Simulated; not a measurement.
# How VO2 absorbs and reflects light

What colour and refractive index does VO2 have at this level of theory? The cell comes from an older database entry, whose edges can differ from later determinations, mostly by under a per cent.

Calculated with an electronic-structure code; DFT, PBE, plane-wave PAW, default files, scalar-relativistic, independent-particle optical response without local fields.

The database entry behind the starting cell differs from later determinations by our own check (a about 0.6 % short), so it need not match the best structure at ambient conditions.

### 1. Set-up

It takes space group P4_2/mnm (No. 136, tetragonal). Conventional cell: a = 4.530 Å, b = 4.530 Å, c = 2.869 Å, α = 90.00°, β = 90.00°, γ = 90.00°. Nearest to V lie 6 O at 1.90 to 1.95 Å. Nearest to O lie 3 V at 1.90 to 1.95 Å. Farther neighbours and most contacts between anions are not listed.

### 2. Spectrum

The spectrum is a sum over vertical transitions between filled and empty bands at the fixed density, so many empty bands are needed.

The input, input.yaml:

```yaml
crystal:
  lattice:
    - [4.53, 0.0, 0.0]
    - [0.0, 4.53, 0.0]
    - [0.0, 0.0, 2.869]
  atoms:
    - { symbol: V, position: [0.5, 0.5, 0.5], spin: 2.0 }
    - { symbol: V, position: [0.0, 0.0, 0.0], spin: 2.0 }
    - { symbol: O, position: [0.805, 0.195, 0.5] }
    - { symbol: O, position: [0.695, 0.695, 0.0] }
    - { symbol: O, position: [0.195, 0.805, 0.5] }
    - { symbol: O, position: [0.305, 0.305, 0.0] }
magnetization:
  spin_polarized: true
kpoints:
  mp_grid: { grid: [5, 5, 8] }
scf:
  occupations: { method: fermi_dirac, width: 0.05 }
hamiltonian:
  xc: pbe
  pseudopotentials: { kind: paw }
output:
  optics:
    e_range: [0, 20]
    de: 0.05
    sigma: 0.15
    nscf_kmesh: { grid: [6, 6, 8] }
    bands: { spectra_wanted_up_to: 20 }
```

On the command line:

```console
> dft run input.yaml --threads 4 --pin off --max-ram 8192MiB --backend cpu --events-out ev --progress --plain --runs-dir out
```

Numbers of over 12 decimals in the logs are rounded to 6 here.

Log:

```text
Engine: dft, x86_64-unknown-linux-gnu
Pseudopotentials: kind: paw
Pseudopotential: V, paw, valence charge 13, recommended cutoff 420 eV (normal), V.paw
Pseudopotential: O, paw, valence charge 6, recommended cutoff 420 eV (normal), O.paw
Functional definition: PBE
  parameter kappa = 0.804
  parameter beta = 0.066725
  exchange = pbe_x(kappa = kappa, mu = beta*pi^2/3)
  correlation = pbe_c(beta = beta)
Crystal: 6 atoms, lattice volume = 58.874 Å³
Basis set: ecut = 420 eV, 1153 PW (Γ)
Bands: 33, of which v1, the nominal top of the filled ones, is band 25 counted from 1 (24 counted from 0)
Symmetry: 16 space group operations
Space group: P42/mnm (ITA 136), of the structure as read, at distance tolerance 3.9e-5 Å
Magnetic group: BNS 136.495 (UNI 1155), of the structure as read, at distance tolerance 3.9e-5 Å
k-points: 30 of 200
Non-local potential: V, projectors of the file, l = 0: 3, l = 1: 2, l = 2: 3, l = 3: 1
Non-local potential: O, projectors of the file, l = 0: 2, l = 1: 2, l = 2: 1
PAW form: soft (Blöchl's): semilocal exchange-correlation on the pseudo side does not see the compensation charge
PAW one-centre angular grid: V, 590 points (default); XC on 64 Gauss nodes
PAW one-centre angular grid: O, 110 points (default); XC on 64 Gauss nodes
Initial density: superposition of atomic densities (chi_scale 0.1, normalization cell, long waves kept (reshape's long-wave potential 0.00 eV rms))
Starting moments: Σ|m| = 4 μB on 2 of 6 sites
Initial wavefunctions: pseudopotential atomic-orbital guess
Functional: x = pbe(κ = 0.804, μ = 0.219515), c = pbe(β = 0.066725)
SCF iter   1: F=—  HF=-8099.678945 eV  |F-HF|=—  |Δ(HF+E_count)|=         —  Δρ=5.24e-2 (↑4.65e-2 ↓5.24e-2)  dr2=1.77e0  dr2_m=8.87e-1  M=2.000 μB ∫|m|=2.421 μB  β_m=0.30  ethr=3.10e-3  ⟨swp⟩=5.9  Hψ=6887  notcnv=0
Mixer restart at iter 1: flushing history
preconditioner: auto → Kerker (q_TF=auto, 2.655 Å⁻¹)  [metal: Δε(μ)=0.015 eV  Ē_g=10.148 eV  σ=0.050 eV  W_gap=0.08  n_scr=18 (ndim 8)  ℏωp=28.2 eV  f_vac=0.000  D(μ)=3.94/eV (n_scr^D=38)]
spin=Collinear: Kerker preconditioning applied to the charge; magnetization (m = ρ↑ − ρ↓) channel mixes plain (no charge-response kernel on spin).
SCF iter   2: F=—  HF=-8098.794110 eV  |F-HF|=—  |Δ(HF+E_count)|=   8.85e-1  Δρ=3.94e-2 (↑2.81e-2 ↓3.94e-2)  dr2=8.52e-1  dr2_m=4.22e-1  M=2.000 μB ∫|m|=2.449 μB  β_m=0.56  ethr=3.10e-3  ⟨swp⟩=2.0  Hψ=2825  notcnv=0  defer=43
SCF iter   3: F=—  HF=-8098.727719 eV  |F-HF|=—  |Δ(HF+E_count)|=   6.64e-2  Δρ=1.20e-2 (↑8.79e-3 ↓1.20e-2)  dr2=2.37e-1  dr2_m=2.23e-2  M=2.000 μB ∫|m|=2.450 μB  β_m=0.69  ethr=1.70e-3  ⟨swp⟩=2.5  Hψ=3481  notcnv=0  defer=43
SCF iter   4: F=—  HF=-8098.693062 eV  |F-HF|=—  |Δ(HF+E_count)|=   3.47e-2  Δρ=3.84e-3 (↑3.84e-3 ↓3.27e-3)  dr2=4.19e-2  dr2_m=6.09e-4  M=1.999 μB ∫|m|=2.436 μB  β_m=0.84  ethr=4.74e-4  ⟨swp⟩=2.4  Hψ=3421  notcnv=0  defer=43
SCF iter   5: F=—  HF=-8098.702686 eV  |F-HF|=—  |Δ(HF+E_count)|=   9.62e-3  Δρ=2.11e-3 (↑2.11e-3 ↓1.72e-3)  dr2=7.89e-3  dr2_m=5.90e-5  M=1.999 μB ∫|m|=2.415 μB  β_m=0.92  ethr=8.37e-5  ⟨swp⟩=2.0  Hψ=3339  notcnv=0  defer=44
SCF iter   6: F=—  HF=-8098.705226 eV  |F-HF|=—  |Δ(HF+E_count)|=   2.54e-3  Δρ=5.71e-4 (↑5.71e-4 ↓4.26e-4)  dr2=5.18e-4  dr2_m=9.04e-6  M=1.999 μB ∫|m|=2.417 μB  β_m=0.94  ethr=1.58e-5  ⟨swp⟩=2.1  Hψ=3810  notcnv=0  defer=42
SCF iter   7: F=—  HF=-8098.705652 eV  |F-HF|=—  |Δ(HF+E_count)|=   4.27e-4  Δρ=3.99e-4 (↑3.99e-4 ↓3.33e-4)  dr2=3.24e-4  dr2_m=1.30e-6  M=1.999 μB ∫|m|=2.416 μB  β_m=0.97  ethr=1.04e-6  ⟨swp⟩=2.0  Hψ=2810  notcnv=0  defer=42
SCF iter   8: F=—  HF=-8098.705703 eV  |F-HF|=—  |Δ(HF+E_count)|=   5.03e-5  Δρ=9.69e-5 (↑9.69e-5 ↓7.49e-5)  dr2=1.54e-5  dr2_m=2.20e-7  M=1.999 μB ∫|m|=2.414 μB  β_m=0.99  ethr=6.48e-7  ⟨swp⟩=2.3  Hψ=3086  notcnv=0  defer=42
SCF iter   9: F=—  HF=-8098.705710 eV  |F-HF|=—  |Δ(HF+E_count)|=   6.95e-6  Δρ=1.92e-5 (↑1.92e-5 ↓1.28e-5)  dr2=4.86e-7  dr2_m=1.14e-8  M=1.999 μB ∫|m|=2.415 μB  β_m=0.99  ethr=3.07e-8  ⟨swp⟩=2.1  Hψ=2833  notcnv=0  defer=42
SCF iter  10: F=—  HF=-8098.705710 eV  |F-HF|=—  |Δ(HF+E_count)|=   2.67e-7  Δρ=5.11e-6 (↑5.11e-6 ↓3.88e-6)  dr2=4.31e-8  dr2_m=5.68e-10  M=1.999 μB ∫|m|=2.415 μB  β_m=1.00  ethr=9.72e-10  ⟨swp⟩=2.2  Hψ=3445  notcnv=0  defer=42
SCF iter  11: F=—  HF=-8098.705710 eV  |F-HF|=—  |Δ(HF+E_count)|=   5.95e-9  Δρ=9.21e-7 (↑9.21e-7 ↓6.74e-7)  dr2=9.55e-10  dr2_m=6.19e-11  M=1.999 μB ∫|m|=2.415 μB  β_m=1.00  ethr=8.63e-11  ⟨swp⟩=2.4  Hψ=3158  notcnv=0  defer=42
SCF iter  12: F=—  HF=-8098.705710 eV  |F-HF|=—  |Δ(HF+E_count)|=  5.44e-10  Δρ=1.94e-7 (↑1.94e-7 ↓1.13e-7)  dr2=3.34e-11  dr2_m=2.94e-12  M=1.999 μB ∫|m|=2.415 μB  β_m=1.00  ethr=1.91e-12  ⟨swp⟩=2.2  Hψ=3061  notcnv=0  defer=42
SCF iter  13: F=-8098.705710 eV  HF=-8098.705710 eV  |F-HF|=9.09e-13  |Δ(HF+E_count)|=  2.27e-11  Δρ=2.77e-8 (↑2.77e-8 ↓2.00e-8)  dr2=9.55e-13  dr2_m=4.62e-14  M=1.999 μB ∫|m|=2.415 μB  ethr=1.00e-12  ⟨swp⟩=3.9  Hψ=4976  notcnv=0
SCF 1 converged in 13 iterations: F = -8098.705710 eV  dr2 = 9.55e-13
  greatest PAW one-centre occupation: 1.000 electrons in one spin orbital (limit 2), on the V atom at site 0 (counted from 0), in its partial waves of l = 0
NSCF: frozen V_eff on 50 k-points
output.optics: what the bands over the 65 summed would add to eps1, eps2 and the energy-loss function is held between a lower and an upper bound (7 Lanczos steps). eps1, eps2 and their loss function (loss_summed_bands) are given on every row as the summed bands alone make them. Along an axis, on a row where the two bounds hold the loss function to about 1 % of the greater of itself and 0.5 % of |1/eps|, its cell (loss_completed) is given, with the completed eps1 and eps2 that it is formed of (a cell that is left empty reads nan in the table and null in the record). The two bounds hold it so along every axis on all 400 rows up to 20.000 eV. [rest of the remark cut]
SCF converged after 13 iterations
Magnetization: 1.9994 μB (25.9997 up, 24.0003 down)
Absolute magnetization: 2.4146 μB (∫|ρ↑−ρ↓|, with the PAW one-centre terms)
Spin contamination: 0.0387 ħ² per cell (⟨S²⟩ above its minimum at these occupations)
Per-site moments (μB) at R_I (Å): [(0.825471, 0.784662), (0.825471, 0.784662), (-0.046058, 0.784662), (-0.046058, 0.784662), (-0.046058, 0.784662), (-0.046058, 0.784662)]
Free energy (F): -8098.705710 eV
Harris-Foulkes:  -8098.705710 eV  (|F-HF|=9.09e-13)
Internal energy: -8098.676190 eV  (E = F + TS)
E sigma→0 (E₀):  -8098.690950 eV
Entropy (-TS):   -0.029519 eV (-4.920 meV/atom)
Fermi energy:    11.128768 eV
--- Per-component energies (eV) ---
  E_band       = -441.324523
  E_kinetic    = 1371.652243
  E_local      = -3568.256682  (includes V_loc(G=0)·N_el)
  E_nonlocal   = 92.240735
  E_hartree    = 1449.034373
  E_xc         = -555.753345
  E_vxc        = -707.034551  (∫ρ·V_xc dr)
  E_paw        = -2851.844973  (= ΣΔE_a)
  E_vpaw       = -528.005333  (= ΣTr[D̂ρ^β])
  E_aug_tail   = 0.010333  (compensation charges beyond the density's cutoff)
  E_ewald      = -4035.758874
  E_smearing   = -0.029519  (= −TS)
  E_closure    = 0.000000  (closes the sum)
  Σ components = -8098.705710   (vs F -8098.705710, Δ=0.00e0)
--- Band table (eV; the first three rows and the last of 60) ---
  k-point 0 ↑: bands = [... 21 lower, 9.1742, 9.1742, 9.4695, 10.2131, 10.5831, 10.7221, 10.7221, 10.9166, ... 4 higher]
  k-point 1 ↑: bands = [... 21 lower, 8.7026, 8.7026, 9.4815, 10.6880, 10.7284, 10.7474, 11.0943, 11.0943, ... 4 higher]
  k-point 2 ↑: bands = [... 21 lower, 7.8175, 7.8175, 9.1853, 10.5526, 10.9723, 11.2595, 11.6803, 11.6803, ... 4 higher]
  k-point 29 ↓: bands = [... 21 lower, 8.1708, 8.6003, 8.7423, 11.8125, 12.1577, 12.6494, 12.6511, 12.7236, ... 4 higher]
```

It took 3.5 min on 4 threads of Intel Xeon at 2.50GHz (Skylake/Cascade Lake), shared host; peak memory 1.8 GiB; 9.6 min of CPU time.

The column dr2 measures how far the density is from self-consistency, as an energy; F and HF (Harris–Foulkes) agree once it is small.

Read-outs, printed or worked out from the files:

```
magnetization                                                : 1.999 μB
absolute magnetization                                       : 2.415 μB
site moments                                                 : 0.8255, 0.8255, -0.04606, -0.04606, -0.04606, -0.04606 μB
main peak of the optical conductivity above 1 eV, first axis : 7.509 eV
Drude plasma energy, first axis                              : 3.150 eV
bands summed                                                 : 65
spectra valid up to                                          : 34.06 eV
program's estimate of the k-sum error in Im epsilon          : 0.24 %
electrons in the f-sum                                       : 29.62
```

The Im ε by photon energy; read off at these points:

```csv
photon energy (eV),E ∥ x or y,E ∥ z
1.0,9.29,17.4
2.0,0.706,0.694
3.0,8.59,9.47
3.5,9.47,9.59
3.8,8.13,9.91
4.0,7.92,8.81
5.0,4.43,5.71
6.0,4.57,6.51
6.8,7.16,10.2
7.0,6.92,10.0
7.4,6.81,11.0
8.0,4.33,8.08
9.0,1.44,3.50
10.0,1.19,1.10
11.0,0.923,0.807
12.0,0.897,0.402
13.0,1.20,0.585
13.8,2.19,0.972
14.0,1.91,1.12
15.0,1.29,1.20
16.0,1.48,1.67
17.0,1.49,1.64
18.0,1.34,2.09
19.0,1.95,1.8
19.4,2.61,1.82
20.0,1.68,1.71
```

Table of Re ε by photon energy:

```csv
photon energy (eV),E ∥ x or y,E ∥ z
1,-7.56,-13.9
2,4.41,4.63
3,9.34,9.35
4,2.68,2.31
5,0.697,1.66
6,3.57,5.02
7,0.861,2.08
8,-2.57,-4.40
9,-0.585,-3.32
10,0.0535,-1.91
11,0.624,-0.824
12,1.38,0.182
13,1.61,1.13
14,0.988,1.23
15,1.39,1.41
16,1.25,1.74
17,1.42,1.01
18,1.45,0.905
19,1.76,0.648
20,0.743,0.300
```

The reflectivity at normal incidence has structure finer than the step of the table below, so its rows give means over 1 eV, whole bins alone (the curve runs from 0.3 to 20 eV). Peaks (eV: height): E ∥ x or y 3.5: 35.3, 8.4: 50.4, 13.8: 12.2, 19.6: 16.4; E ∥ z 3.9: 36.8, 9.7: 64.0.

Table of reflectivity at normal incidence by photon energy; means over each step:

```csv
photon energy (eV),E ∥ x or y (%),E ∥ z (%)
1,66.4,72.0
2,16.9,20.3
3,31.7,34.0
4,33.2,34.2
5,25.8,25.0
6,21.8,26.7
7,32.5,39.1
8,46.2,52.6
9,33.0,57.0
10,16.2,59.8
11,6.32,44.6
12,3.92,15.7
13,6.01,2.67
14,10.4,4.74
15,6.81,5.07
16,7.29,8.45
17,6.39,9.21
18,6.58,11.7
19,11.1,12.3
```

Values under 1 per cm are given as 1. The absorption coefficient by photon energy:

```csv
photon energy (eV),E ∥ x or y (1/cm),E ∥ z (1/cm)
1.00,3.2e5,4.3e5
2.00,33950,32598
3.00,3.9e5,4.3e5
4.00,6.8e5,7.5e5
5.00,7.0e5,7.4e5
6.00,6.4e5,7.7e5
7.00,1.2e6,1.4e6
8.00,1.6e6,2.1e6
9.00,9.4e5,1.8e6
10.00,7.6e5,1.5e6
11.00,5.5e5,1.1e6
12.00,4.4e5,4.4e5
13.00,5.9e5,3.5e5
14.00,1.1e6,6.6e5
15.00,7.7e5,7.1e5
16.00,9.5e5,9.4e5
17.00,9.8e5,1.2e6
18.00,9.3e5,1.5e6
19.00,1.3e6,1.5e6
20.00,1.5e6,1.7e6
```

The refractive index n and extinction k by photon energy:

```csv
photon energy (eV),"n, E ∥ x or y","k, E ∥ x or y","n, E ∥ z","k, E ∥ z"
1,1.49,3.13,2.05,4.25
2,2.11,0.167,2.16,0.161
3,3.32,1.29,3.37,1.41
4,2.35,1.69,2.39,1.84
5,1.61,1.38,1.95,1.46
6,2.16,1.05,2.57,1.26
7,1.98,1.75,2.48,2.02
8,1.11,1.95,1.55,2.61
9,0.697,1.04,0.867,2.02
10,0.788,0.753,0.383,1.43
11,0.932,0.495,0.406,0.994
12,1.23,0.365,0.558,0.360
13,1.34,0.448,1.09,0.267
14,1.25,0.764,1.20,0.464
15,1.28,0.504,1.28,0.468
16,1.26,0.586,1.44,0.579
17,1.32,0.566,1.21,0.676
18,1.31,0.511,1.26,0.828
19,1.48,0.658,1.13,0.795
20,1.13,0.738,1.01,0.848
```

From ε follow the optical constants at some laser and lamp lines:

```csv
wavelength (nm),n xy,k xy,R (%) xy,1/α xy,n z,k z,R (%) z,1/α z
1064,1.25,2.717,59.9,31 nm,1.17,3.672,74.3,23 nm
633,2.01,0.173,11.5,291 nm,2.04,0.172,12.0,294 nm
532,2.73,0.366,22.3,116 nm,2.92,0.292,24.4,145 nm
450,3.20,0.619,28.9,58 nm,3.42,0.881,32.7,41 nm
405,3.19,1.414,34.8,23 nm,3.27,1.487,36.1,22 nm
308,2.33,1.689,33.1,15 nm,2.36,1.829,35.5,13 nm
193,2.20,1.226,25.0,13 nm,2.89,1.357,31.9,11 nm
```

In reflection the computed colour is blue: x = 0.254, y = 0.285, luminous reflectivity 20 %.

### 3. Outcome

* main peak of the optical conductivity above 1 eV, first axis: 7.51 eV
* Drude plasma energy, first axis: 3.15 eV

**Reading.** At this level (PBE, independent particles) VO2 is a metal with a Drude plasma energy of 3.2 eV along x, 3.2 eV along y and 3.0 eV along z; it reflects 21 % at 550 nm for E ∥ x. Along x the bare Drude plasma energy is 3.2 eV; Re ε first rises through zero at 1.62 eV, far lower, because interband transitions screen the carriers. In reflection the computed colour is blue: x = 0.254, y = 0.285, luminous reflectivity 20 %. In the base run ε includes the program's bounded estimate of what the bands above those summed add. The carriers' part of the response depends strongly on the k-mesh. The magnetic state comes from one start and need not be the lowest. The Fermi-Dirac width of 0.05 eV acts as an electron temperature of 580 K in the carriers' term.

[Logs are printed without paths, hosts, clocks, repeated set-up lines and the standing remarks that a program may print on its own settings, such as how far it seeks lower states.]

[Hosts, paths, dates, database ids (printed as entryN), source tags and the programs' standing remarks are cut or masked in the printed files.]
